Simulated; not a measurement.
# Angle-resolved view of monolayer AsP, part 3 of 3

How far below the vacuum do the levels of monolayer AsP lie, and where along the normal do they sit?

DFT, PBEsol, plane-wave PAW, default files, scalar-relativistic (the session's first sound run).

So far, work function, upper face (eV): step 3 (relaxation, PBEsol) 4.12; step 4 (layer-resolved bands, DOS and potential, PBEsol) 4.10; step 5 (with spin–orbit coupling, PBEsol spin-orbit) 4.10; step 6 (with r²SCAN, r2SCAN) 4.11.

**7. Maps in the surface zone**

This step: DFT, PBEsol, plane-wave PAW, default files, scalar-relativistic.

Analysers record intensity over the zone at fixed energy, so the same weights are taken on a square grid of wave vectors.

input.yaml reads:

```yaml
crystal:
  lattice:
    - [3.5196375436, 0.0, 0.0]
    - [0.0, 4.1337274079, 0.0]
    - [0.0, 0.0, 17.3861444872]
  atoms:
    - { symbol: As, position: [0.0, 0.3812974258, 0.5700008136] }
    - { symbol: P, position: [0.5, -0.0007504212, 0.56208692] }
    - { symbol: P, position: [0.5, 0.9036554827, 0.43791308] }
    - { symbol: As, position: [0.0, 0.5216076357, 0.4299991864] }
kpoints:
  mp_grid: { grid: [8, 6, 1] }
scf:
  occupations: { method: fermi_dirac, width: 0.02 }
  n_extra_bands: 8
hamiltonian:
  xc: pbesol
  pseudopotentials: { kind: paw }
output:
  forces: true
  write_potential: true
  volumetric_format: []
  eigenstates:
    kpoints:
      - [0.378774, 0.2703854, 0.0]
      - [0.4305428, 0.2703854, 0.0]
      - [0.4823117, 0.2703854, 0.0]
      - [-0.4659195, 0.2703854, 0.0]
      - [-0.4141507, 0.2703854, 0.0]
      - [-0.3623818, 0.2703854, 0.0]
      # [... 161 more points ...]
      - [-0.0517688, 0.0, 0.0]
      - [0.0, 0.0, 0.0]
    e_range: [-3.0, 1.5]
    unfold:
      supercell_matrix: [[1, 0, 0], [0, 1, 0], [0, 0, 1]]
      layers:
        axis: 3
        edges: [0.20131, 0.402619, 0.416999, 0.583001, 0.597381, 0.79869]
```

Launch:

```
$ dft run input.yaml --threads 2 --pin off --max-ram 4096MiB --backend cpu --events-out ev --progress --plain --runs-dir out
```

Wall time 22 s (2 threads of Arm Neoverse V2, shared host); peak memory 0.83 GiB; 43 s of CPU time.

Numbers from this step:

* free energy: -11105.6433 eV
* energy at zero smearing: -11105.6426 eV
* smearing term TS: 0.001345 eV
* Fermi energy: 0.1642 eV
* work function, upper face: 4.096 eV
* work function, lower face: 4.096 eV

A(k, E = -0.30 eV), top over kx and ky. Zero: Fermi level; centre [0, 0, 0]; axes [1, 0, 0], [0, 1, 0].

Ten even steps from '_' (0.001 eV⁻¹) to '@' (0.822 eV⁻¹):
```
__________________________________________________
______________________..__..______________________
__________________________________________________
______________________--__--______________________
__________________________________________________
______________________--::--______________________
__________________________________________________
______________________@@::@@______________________
__________________________________________________
__________________________________________________
__________________________________________________
__________________________________________________
____________________..==%%==..____________________
__________________________________________________
__________________________________________________
__________________________________________________
__________________________________________________
______________________@@::@@______________________
__________________________________________________
______________________--::--______________________
__________________________________________________
______________________--__--______________________
__________________________________________________
______________________..__..______________________
__________________________________________________
```
Columns: kx (Å⁻¹) from -1.11 to 1.11; rows upwards: ky (Å⁻¹) from -1.11 to 1.11.

A(k, E = -0.80 eV), top over kx and ky. Zero: Fermi level; centre [0, 0, 0]; axes [1, 0, 0], [0, 1, 0].

Values in eV⁻¹, 12 rows by 16 columns, each cell a mean:
```
0.00 0.00 0.00 0.01 0.01 0.02 0.10 0.02 0.02 0.10 0.02 0.01 0.01 0.00 0.00 0.00
0.00 0.00 0.00 0.00 0.00 0.02 0.09 0.02 0.02 0.09 0.02 0.00 0.00 0.00 0.00 0.00
0.00 0.00 0.00 0.00 0.00 0.02 0.13 0.04 0.04 0.13 0.02 0.00 0.00 0.00 0.00 0.00
0.00 0.00 0.00 0.01 0.01 0.02 0.13 0.06 0.06 0.13 0.02 0.01 0.01 0.00 0.00 0.00
0.01 0.00 0.00 0.01 0.02 0.04 0.20 0.16 0.16 0.20 0.04 0.02 0.01 0.00 0.00 0.01
0.01 0.01 0.01 0.01 0.02 0.24 0.32 0.11 0.11 0.32 0.24 0.02 0.01 0.01 0.01 0.01
0.01 0.01 0.01 0.01 0.02 0.24 0.32 0.11 0.11 0.32 0.24 0.02 0.01 0.01 0.01 0.01
0.01 0.00 0.00 0.01 0.02 0.04 0.20 0.16 0.16 0.20 0.04 0.02 0.01 0.00 0.00 0.01
0.00 0.00 0.00 0.01 0.01 0.02 0.13 0.06 0.06 0.13 0.02 0.01 0.01 0.00 0.00 0.00
0.00 0.00 0.00 0.00 0.00 0.02 0.13 0.04 0.04 0.13 0.02 0.00 0.00 0.00 0.00 0.00
0.00 0.00 0.00 0.00 0.00 0.02 0.09 0.02 0.02 0.09 0.02 0.00 0.00 0.00 0.00 0.00
0.00 0.00 0.00 0.01 0.01 0.02 0.10 0.02 0.02 0.10 0.02 0.01 0.01 0.00 0.00 0.00
```
Columns: kx (Å⁻¹) from -1.11 to 1.11; rows upwards: ky (Å⁻¹) from -1.11 to 1.11.

Levels are drawn here with a half width of 0.05 eV, so heights of A(k,E) don't compare between steps with other widths.

In the map at -0.30 eV the intensity peaks 0.47 Å⁻¹ from the map's centre (the map runs past the first zone), and 2 % of the points pass 30 % of that peak; the grid step of 0.09 Å⁻¹ is coarse against sharp contours.

**8. What came out**

- work function: 4.10 eV

What this shows: The Fermi level of monolayer AsP lies 4.10 eV below the vacuum. At 21.2 eV the valence spectrum has its highest listed peaks within 10.8 eV at 1.4 eV (As 4p), 2.5 eV (As 4p) and 4.9 eV (As 4p). At 1486.7 eV the valence spectrum has its highest listed peaks within 16.8 eV at 2.5 eV (As 4p), 3.5 eV (As 4p), 5.0 eV (As 4p), 10.2 eV (As 4s) and 12.7 eV (As 4s). The shell named is the one with most of the intensity, cross sections included, not always the one with most states there. In the main run, from 1486.7 eV towards hard X-rays the As 4s share grows by 19 points, as its cross section falls more slowly with photon energy than those of the shells it gains on. With spin-orbit coupling on, the work function stays within 0.02 eV. With r²SCAN, the work function stays within 0.02 eV. The structure comes from a computed Materials Project entry, not from a measurement. Small or evenly spaced maxima in the DOS and spectra can be ripples of the k-mesh.

[Logs are printed without paths, hosts, clocks, repeated set-up lines and the standing remarks that a program may print on its own settings, such as how far it seeks lower states.]

[Hosts, paths, dates, database ids (printed as entryN), source tags and the programs' standing remarks are cut or masked in the printed files.]

[Maps of the electrostatic potential energy from the program leave out the sawtooth potential of an applied field or a dipole correction, so their vacuum need not be flat; work functions include it.]
